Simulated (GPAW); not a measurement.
## Angle-resolved view of monolayer GeS, strain +2 %

Wanted: the bands by layer, the work function or ionisation potential, and valence spectra of monolayer GeS, strain +2 %.

Calculated with GPAW 26.7.0; DFT, PBEsol, PAW datasets of GPAW, plane waves, scalar-relativistic.

### Step 1. Starting point

The cell holds 4 atoms: 2 Ge and 2 S. Cell: a = 3.719 Å, b = 4.385 Å, c = 17.681 Å, α = 90.0°, β = 90.0°, γ = 90.0°. It derives from GeS. How the cell was made: sheets cut from a layered crystal; 1 sheet; biaxial strain (%): 2. Regions: L1, 2 atoms (1 S and 1 Ge); L2, 2 atoms (1 Ge and 1 S). Vacuum lies along c.

As a file:

```xyz
4
Lattice="3.7189 0.0000 0.0000 0.0000 4.3850 0.0000 0.0000 0.0000 17.6810" Properties=species:S:1:pos:R:3
Ge    2.7892    2.7525   10.1810
S     0.9297    4.3749    9.8834
S     2.7892    2.1824    7.7977
Ge    0.9297    0.5600    7.5000
```

### Step 2. Relaxation

Levels and vacuum steps follow bond lengths, so the atoms are relaxed first.

run.py

```python
import json
import numpy as np
from ase import Atoms
from ase.parallel import paropen
from gpaw import GPAW, PW, FermiDirac, Mixer, MixerDif, setup_paths
from ase.constraints import FixAtoms
from ase.optimize import BFGS

setup_paths.insert(0, '.')
atoms = Atoms(['Ge', 'S', 'S', 'Ge'],
              cell=[[3.71892, 0.0, 0.0], [0.0, 4.38498, 0.0], [0.0, 0.0, 17.68104]],
              scaled_positions=[[0.75, 0.6277, 0.575817], [0.25, 0.9977, 0.558982], [0.75, 0.4977, 0.441018], [0.25, 0.1277, 0.424183]],
              pbc=(True, True, True))
params = dict(mode=PW(420),
              xc='PBEsol',
              kpts={'size': (6, 6, 1), 'gamma': True},
              occupations=FermiDirac(0.02),
              nbands=-8,
              maxiter=200,
              txt='gs.txt',
              mixer=Mixer(0.05, 8, 80))
atoms.calc = calc = GPAW(**params)
opt = BFGS(atoms, trajectory='relax.traj', logfile='relax.log')
done = opt.run(fmax=0.03, steps=45)
atoms.get_potential_energy()
ef = calc.get_fermi_level()
nk, ns = len(calc.get_ibz_k_points()), calc.get_number_of_spins()
out = dict(free=atoms.get_potential_energy(force_consistent=True), ef=ef, nel=calc.get_number_of_electrons(), cell=atoms.cell[:], frac=atoms.get_scaled_positions(wrap=False),
           eig=[[calc.get_eigenvalues(k, s) for k in range(nk)] for s in range(ns)], forces=atoms.get_forces(apply_constraint=False), done=bool(done))
out['v'] = calc.get_electrostatic_potential().mean(axis=(0, 1))
with paropen('out.json', 'w') as f:
    json.dump(out, f, default=lambda a: a.tolist())
```

Started as:

```
> gpaw-setup -f PBEsol Ge > setup.log
> gpaw-setup -f PBEsol S > setup.log
> OMP_NUM_THREADS=1 mpirun -n 2 gpaw python run.py > run.log
```

Numbers of over 12 decimals in the logs are rounded to 6 here.

The log of the run:

```text
__  _  _
 | _ |_)|_||  |
 |__||  | ||/\| - 26.7.0

units:  Angstrom and eV
cores:  2
OpenMP: True

Versions:

Paths:
        _gpaw.cpython-312-x86_64-linux-gnu.so

Git-hashes:

OMP_NUM_THREADS: 1

Environment variables:
  GPAW_CPUPY:          False
  GPAW_DEBUG:          False
  GPAW_MPI_BACKEND:    cgpaw
  GPAW_MPI_OPTIONS:    None
  GPAW_NO_C_EXTENSION: False
  GPAW_NO_GPU_MPI:     False
  GPAW_TRACE:          False
  GPAW_USE_GPUS:       False

Input parameters:
  mode=PW(ecut=420.0),
  kpts=MonkhorstPack(size=(6, 6, 1), gamma=True),
  maxiter=200,
  mixer=Pulay(name='pulay', nmaxold=8, beta=0.05, weight=80, sigma=0.015, g_ss=None),
  nbands=-8,
  occupations=Occupations(name='fermi-dirac', width=0.02, fixmagmom=False),
  xc=XC(name='PBEsol')

Diagonalizing LCAO Hamiltonian
Converting LCAO to pw mode
    .--------.
   /|        |
  / |        |
 *  |        |
 |  |        |
 |  |        |
 |  |        |
 |  |        |
 |  |        |
 |  |        |
 |  | S   Ge |
 |  |        |
 |  |        |
 |  |        |
 |  |    S   |
 |  Ge       |
 |  |        |
 |  |        |
 |  |        |
 |  |        |
 |  |        |
 |  |        |
 |  .--------.
 | /        /
 |/        /
 *--------*

Atoms  # Å, Bohr magnetons
|   | symbol |        x |        y |         z |    initial magnetic moments |
|---|--------|----------|----------|-----------|-----------------------------|
| 0 |     Ge | 2.789190 | 2.752452 | 10.181043 | ( 0.0000,  0.0000,  0.0000) |
| 1 |      S | 0.929730 | 4.374895 |  9.883383 | ( 0.0000,  0.0000,  0.0000) |
| 2 |      S | 2.789190 | 2.182405 |  7.797657 | ( 0.0000,  0.0000,  0.0000) |
| 3 |     Ge | 0.929730 | 0.559962 |  7.499997 | ( 0.0000,  0.0000,  0.0000) |

Unit cell  # Å
| periodic |        x |        y |         z |   lengths |    angles |
|----------|----------|----------|-----------|-----------|-----------|
|      yes | 3.718920 | 0.000000 |  0.000000 |  3.718920 | 90.000000 |
|      yes | 0.000000 | 4.384980 |  0.000000 |  4.384980 | 90.000000 |
|      yes | 0.000000 | 0.000000 | 17.681040 | 17.681040 | 90.000000 |

Number of symmetries: 1
Symmetry operations  # r_c * U_cc + t_c -> r_c
|   | kind |            matrix            |
|---|------|------------------------------|
| 0 |  E   |  1, 0, 0,  0, 1, 0,  0, 0, 1 |

BZ-sampling:
  Number of BZ points: 36
  Number of IBZ points: 20

  Monkhorst-Pack size: [6, 6, 1]
  Monkhorst-Pack shift: [0.083333, 0.083333, 0.0]

K-points  # in reciprocal-cell coordinates
|     |                                coordinates |     weight |
|-----|--------------------------------------------|------------|
|   0 | (  0.00000000,   0.00000000,   0.00000000) | 0.02777778 |
|   1 | (  0.00000000,   0.16666667,   0.00000000) | 0.05555556 |
|   2 | (  0.00000000,   0.33333333,   0.00000000) | 0.05555556 |
|   3 | (  0.00000000,   0.50000000,   0.00000000) | 0.02777778 |
|   4 | (  0.16666667,  -0.33333333,   0.00000000) | 0.05555556 |
|   5 | (  0.16666667,  -0.16666667,   0.00000000) | 0.05555556 |
|   6 | (  0.16666667,   0.00000000,   0.00000000) | 0.05555556 |
|   7 | (  0.16666667,   0.16666667,   0.00000000) | 0.05555556 |
|   8 | (  0.16666667,   0.33333333,   0.00000000) | 0.05555556 |
|   9 | (  0.16666667,   0.50000000,   0.00000000) | 0.05555556 |
| ... |                                            |            |
|  19 | (  0.50000000,   0.50000000,   0.00000000) | 0.02777778 |

Plane wave coefficients: 5672
Cutoff: 420.0 eV

Spin-components: 1 (collinear spins)
Bands:           18
Projectors:      20
Spin-degeneracy: 2
Datatype:        complex128

  Storage: CPU
  Wave functions: 32_561_280 bytes (16_280_640 per core)
  Projectors: 41_606_080 bytes (20_803_040 per core)

Parallelization:
  kpt:    2
  domain: 1
  band:   1

Density:
  Valence electrons: 20.0
  Components: 1
  Grid points: [18 21 84]
  Charge: 0.0  # |e|

Potential:
  Grid points: [18 21 84]

species:
  Ge:
    name:    Germanium
    Z:       32.0
    valence: 4
    core:    28
    charge:  0.0  # [|e|]
    compensation charges:
      type: gauss
      rc: 0.32  # [Å]
      lmax: 2
    cutoffs:
      filter: 1.77  # [Å]
      core: 3.42  # [Å]
    projectors
    | kind |    occ | energy [eV] | rcut [Å] |
    |------|--------|-------------|----------|
    |   4s |  2.000 |     -11.738 |    1.005 |
    |   4p |  2.000 |      -3.898 |    1.005 |
    |    s |        |      15.473 |    1.005 |
    |    p |        |      23.314 |    1.005 |
    |    d |        |       0.000 |    1.005 |

    Using partial waves for Ge as LCAO basis

  S:
    name:    Sulfur
    Z:       16.0
    valence: 6
    core:    10
    charge:  0.0  # [|e|]
    compensation charges:
      type: gauss
      rc: 0.24  # [Å]
      lmax: 2
    cutoffs:
      filter: 1.77  # [Å]
      core: 1.66  # [Å]
    projectors
    | kind |    occ | energy [eV] | rcut [Å] |
    |------|--------|-------------|----------|
    |   3s |  2.000 |     -17.192 |    0.974 |
    |   3p |  4.000 |      -6.978 |    0.979 |
    |    s |        |      10.020 |    0.974 |
    |    p |        |      20.234 |    0.979 |
    |    d |        |       0.000 |    0.900 |

    Using partial waves for S as LCAO basis

Reference energy: -135791.918536  # eV

eigensolver:
  PPCG
  Converge bands: occupied
  niter=2

density mixing:
  Pulay-Mixer
  Linear mixing parameters: 0.05
  Old densities: 8
  Fourier metric: weight=80, sigma=0.015

occupation numbers:
  Fermi-Dirac:
    width: 0.0200  # eV

poisson solver:
  ecut: 3360.0  # eV

xc functional:
  name: PBEsol with 2 nearest neighbor stencil

Initialization done in: 2.402 s

convergence criteria:
- Maximum [total energy] change in last 3 cyles: 0.0005 eV / valence electron
- Maximum integral of absolute [dens]ity change: 0.0001 electrons / valence electron
- Maximum integral of absolute [eigenst]ate change: 4e-08 eV^2 / valence electron
maximum number of iterations: 200

SCF iterations
|iter     |     time |      energy | eigst |  dens |
|---------|----------|-------------|-------|-------|
|iter:   1|          |  -19.770763 | -0.28 |       |
|iter:   2|          |  -19.685449 | -1.77 | -0.97 |
|iter:   3|          |  -19.378338 | -2.01 | -1.02 |
|iter:   4|          |  -19.371313 | -3.24 | -1.30 |
|iter:   5|          |  -19.348857 | -2.87 | -1.35 |
|iter:   6|          |  -19.356316 | -3.18 | -1.98 |
|iter:   7|          |  -19.345903 | -3.28 | -1.91 |
|iter:   8|          |  -19.345958 | -4.84 | -2.54 |
|iter:   9|          |  -19.345869c| -4.73 | -2.51 |
|iter:  10|          |  -19.345662c| -4.82 | -2.73 |
|iter:  11|          |  -19.345665c| -6.24 | -3.29 |
[...]
Energy contributions:
  Kinetic:          21.696013
  Coulomb:         -23.248203
  Zero:              0.081949
  External:          0.000000
  Xc:              -17.915648
  Entropy:          -0.000000
  Spinorbit:         0.000000
  ----------------------------
  Free energy:     -19.385890
  Extrapolated:    -19.385890

dipole moment: (0.000112, 9.109200, 0.000479)  # |e|*Ang

Fermi level: -1.303
Eigenvalues  # (at kpt = [0.000, 0.000, 0.000])
| band index |      eig [eV] | occ [0-2] |
|------------|---------------|-----------|
[...]
|        ... |               |           |
[...]
Gap: 1.780 eV
Transition (v -> c):
  (s=0, k=0, n=9, [0.00, 0.00, 0.00]) -> (s=0, k=12, n=10, [0.33, 0.00, 0.00])
Direct/indirect transitions are different
Direct gap: 1.984 eV
Transition at: (s=0, k=0, n=9, [0.00, 0.00, 0.00])

Forces  # eV/Ang
|        x |        y |        z |
|----------|----------|----------|
[...]
Force computation time: 0.141  # s
    .--------.
   /|        |
  / |        |
 *  |        |
[...]
|  | S      |
 |  |     Ge |
[...]
|  |    S   |
 |  Ge       |
[...]
|  .--------.
 | /        /
 |/        /
 *--------*

Atoms  # Å, Bohr magnetons
|   | symbol |        x |        y |         z |    initial magnetic moments |
|---|--------|----------|----------|-----------|-----------------------------|
| 0 |     Ge | 2.789190 | 2.744514 | 10.085182 | ( 0.0000,  0.0000,  0.0000) |
| 1 |      S | 0.929730 | 4.383919 |  9.913862 | ( 0.0000,  0.0000,  0.0000) |
| 2 |      S | 2.789190 | 2.191423 |  7.767102 | ( 0.0000,  0.0000,  0.0000) |
| 3 |     Ge | 0.929730 | 0.552029 |  7.595777 | ( 0.0000,  0.0000,  0.0000) |

Unit cell  # Å
| periodic |        x |        y |         z |   lengths |    angles |
|----------|----------|----------|-----------|-----------|-----------|
|      yes | 3.718920 | 0.000000 |  0.000000 |  3.718920 | 90.000000 |
|      yes | 0.000000 | 4.384980 |  0.000000 |  4.384980 | 90.000000 |
|      yes | 0.000000 | 0.000000 | 17.681040 | 17.681040 | 90.000000 |

Initialization done in: 0.341 s

convergence criteria:
- Maximum [total energy] change in last 3 cyles: 0.0005 eV / valence electron
- Maximum integral of absolute [dens]ity change: 0.0001 electrons / valence electron
- Maximum integral of absolute [eigenst]ate change: 4e-08 eV^2 / valence electron
maximum number of iterations: 200

SCF iterations
|iter     |     time |      energy | eigst |  dens |
|---------|----------|-------------|-------|-------|
|iter:   1|          |  -19.386546c| -3.50 |       |
[...]
|iter:   4|          |  -19.386298c| -6.58 | -3.31 |
|iter:   5|          |  -19.386288c| -6.38 | -3.34 |
|iter:   6|          |  -19.386287c| -7.06 | -3.70 |
|iter:   7|          |  -19.386286c| -7.67c| -3.91 |
|iter:   8|          |  -19.386286c| -7.50c| -4.10c|

Converged in 8 steps
SCF loop duration: 11.021 s (1.378 s/step)
Energy contributions relative to reference atoms: (reference = -135791.918536)

Energy contributions:
  Kinetic:          21.778000
  Coulomb:         -23.318713
  Zero:              0.081842
  External:          0.000000
  Xc:              -17.927415
  Entropy:          -0.000000
  Spinorbit:         0.000000
  ----------------------------
  Free energy:     -19.386286
  Extrapolated:    -19.386286

dipole moment: (0.000484, 9.123705, 0.002289)  # |e|*Ang

Fermi level: -1.303
Eigenvalues  # (at kpt = [0.000, 0.000, 0.000])
| band index |      eig [eV] | occ [0-2] |
|------------|---------------|-----------|
[...]
|        ... |               |           |
[...]
Gap: 1.793 eV
Transition (v -> c):
  (s=0, k=0, n=9, [0.00, 0.00, 0.00]) -> (s=0, k=12, n=10, [0.33, 0.00, 0.00])
Direct/indirect transitions are different
Direct gap: 1.979 eV
Transition at: (s=0, k=2, n=9, [0.00, 0.33, 0.00])

Forces  # eV/Ang
|        x |        y |        z |
|----------|----------|----------|
| -0.00000 |  0.01831 |  0.00266 |  # Ge   0
|  0.00000 | -0.01853 |  0.02743 |  # S    1
|  0.00000 | -0.01844 | -0.02721 |  # S    2
| -0.00000 |  0.01822 | -0.00244 |  # Ge   3

Force computation time: 0.182  # s
    .--------.
   /|        |
  / |        |
 *  |        |
[...]
|  |        |
 |  |     Ge |
 |  |        |
 | S|        |
 |  |    S   |
 |  Ge       |
 |  |        |
 |  |        |
 |  |        |
 |  |        |
 |  |        |
 |  |        |
 |  .--------.
 | /        /
 |/        /
 *--------*

Atoms  # Å, Bohr magnetons
|   | symbol |        x |        y |         z |    initial magnetic moments |
|---|--------|----------|----------|-----------|-----------------------------|
| 0 |     Ge | 2.789190 | 2.743394 | 10.081181 | ( 0.0000,  0.0000,  0.0000) |
| 1 |      S | 0.929730 | 4.385147 |  9.919202 | ( 0.0000,  0.0000,  0.0000) |
| 2 |      S | 2.789190 | 2.192652 |  7.761762 | ( 0.0000,  0.0000,  0.0000) |
| 3 |     Ge | 0.929730 | 0.550907 |  7.599778 | ( 0.0000,  0.0000,  0.0000) |

Unit cell  # Å
| periodic |        x |        y |         z |   lengths |    angles |
|----------|----------|----------|-----------|-----------|-----------|
|      yes | 3.718920 | 0.000000 |  0.000000 |  3.718920 | 90.000000 |
|      yes | 0.000000 | 4.384980 |  0.000000 |  4.384980 | 90.000000 |
|      yes | 0.000000 | 0.000000 | 17.681040 | 17.681040 | 90.000000 |

Initialization done in: 0.384 s

convergence criteria:
- Maximum [total energy] change in last 3 cyles: 0.0005 eV / valence electron
- Maximum integral of absolute [dens]ity change: 0.0001 electrons / valence electron
- Maximum integral of absolute [eigenst]ate change: 4e-08 eV^2 / valence electron
maximum number of iterations: 200

SCF iterations
|iter     |     time |      energy | eigst |  dens |
|---------|----------|-------------|-------|-------|
|iter:   1|          |  -19.386645c| -3.91 |       |
|iter:   2|          |  -19.386575c| -5.53 | -2.83 |
|iter:   3|          |  -19.386378c| -4.96 | -2.90 |
|iter:   4|          |  -19.386378c| -6.59 | -3.43 |
|iter:   5|          |  -19.386364c| -6.45 | -3.46 |
|iter:   6|          |  -19.386364c| -7.05 | -3.90 |
|iter:   7|          |  -19.386363c| -7.92c| -4.00 |
|iter:   8|          |  -19.386363c| -7.75c| -4.27c|

Converged in 8 steps
SCF loop duration: 11.638 s (1.455 s/step)
Energy contributions relative to reference atoms: (reference = -135791.918536)

Energy contributions:
  Kinetic:          21.694119
  Coulomb:         -23.253183
  Zero:              0.082187
  External:          0.000000
  Xc:              -17.909486
  Entropy:          -0.000000
  Spinorbit:         0.000000
  ----------------------------
  Free energy:     -19.386363
  Extrapolated:    -19.386363

dipole moment: (0.000419, -19.010049, 0.001956)  # |e|*Ang

Fermi level: -1.303
Eigenvalues  # (at kpt = [0.000, 0.000, 0.000])
| band index |      eig [eV] | occ [0-2] |
|------------|---------------|-----------|
[...]
|        ... |               |           |
[...]
|         10 |        -0.129 |     0.000 |
|         11 |         0.594 |     0.000 |
|         12 |         1.311 |     0.000 |
|         13 |         2.202 |     0.000 |
|         14 |         2.448 |     0.000 |
|         15 |         3.186 |     0.000 |
|         16 |         3.344 |     0.000 |
|         17 |         4.048 |     0.000 |

Gap: 1.797 eV
Transition (v -> c):
  (s=0, k=2, n=9, [0.00, 0.33, 0.00]) -> (s=0, k=12, n=10, [0.33, 0.00, 0.00])
Direct/indirect transitions are different
Direct gap: 1.975 eV
Transition at: (s=0, k=2, n=9, [0.00, 0.33, 0.00])

Forces  # eV/Ang
|        x |        y |        z |
|----------|----------|----------|
| -0.00000 |  0.01886 |  0.00449 |  # Ge   0
|  0.00000 | -0.01889 |  0.01778 |  # S    1
|  0.00000 | -0.01881 | -0.01696 |  # S    2
| -0.00000 |  0.01873 | -0.00370 |  # Ge   3

Force computation time: 0.154  # s
```

It took 2.5 min on 2 MPI ranks of Intel Xeon at 2.80GHz (Skylake/Cascade Lake), shared host; 5 min of CPU time.

Step by step:

```tsv
step	energy less that of the first step (eV)	largest force (eV/Å)
1	0.0000	0.5022
2	-0.0081	0.4445
3	-0.0317	0.1475
4	-0.0326	0.0880
5	-0.0330	0.0800
6	-0.0369	0.1657
7	-0.0388	0.1070
8	-0.0402	0.0311
9	-0.0406	0.0331
10	-0.0407	0.0259
```

The atoms that moved most (Å):

```tsv
atom	dx	dy	dz	length
Ge1	0.000	-0.009	-0.100	0.100
Ge4	0.000	-0.009	0.100	0.100
S3	0.000	0.010	-0.036	0.037
S2	0.000	0.010	0.036	0.037
```

The relaxed structure:

```cif
data_structure
_symmetry_space_group_name_H-M 'P 1'
_symmetry_Int_Tables_number 1
_cell_length_a 3.7189
_cell_length_b 4.3850
_cell_length_c 17.6810
_cell_angle_alpha 90.000
_cell_angle_beta 90.000
_cell_angle_gamma 90.000
_cell_volume 288.33
loop_
_atom_site_label
_atom_site_type_symbol
_atom_site_fract_x
_atom_site_fract_y
_atom_site_fract_z
_atom_site_occupancy
Ge1 Ge 0.75000 0.62563 0.57017 1
S2 S 0.25000 0.00004 0.56101 1
S3 S 0.75000 0.50004 0.43899 1
Ge4 Ge 0.25000 0.12564 0.42983 1
```

This step gave:

* free energy: -19.39 eV
* Fermi energy: -1.303 eV
* gap on the k-mesh: 1.797 eV
* ionisation potential, upper face: 5.189 eV
* upper vacuum level less the lowest empty level (Kohn–Sham affinity): 3.392 eV
* ionisation potential, lower face: 5.189 eV

The relaxation ends 10 meV an atom lower, with a reported largest force of 0.026 eV/Å.

[end of part 1 of 2]

[Logs are printed without paths, hosts, clocks, repeated set-up lines and the standing remarks that a program may print on its own settings, such as how far it seeks lower states.]

[Hosts, paths, dates, database ids (printed as entryN), source tags and the programs' standing remarks are cut or masked in the printed files.]

[Maps of the electrostatic potential energy from the unnamed code leave out the sawtooth potential of an applied field or a dipole correction, so their vacuum need not be flat; work functions include it.]
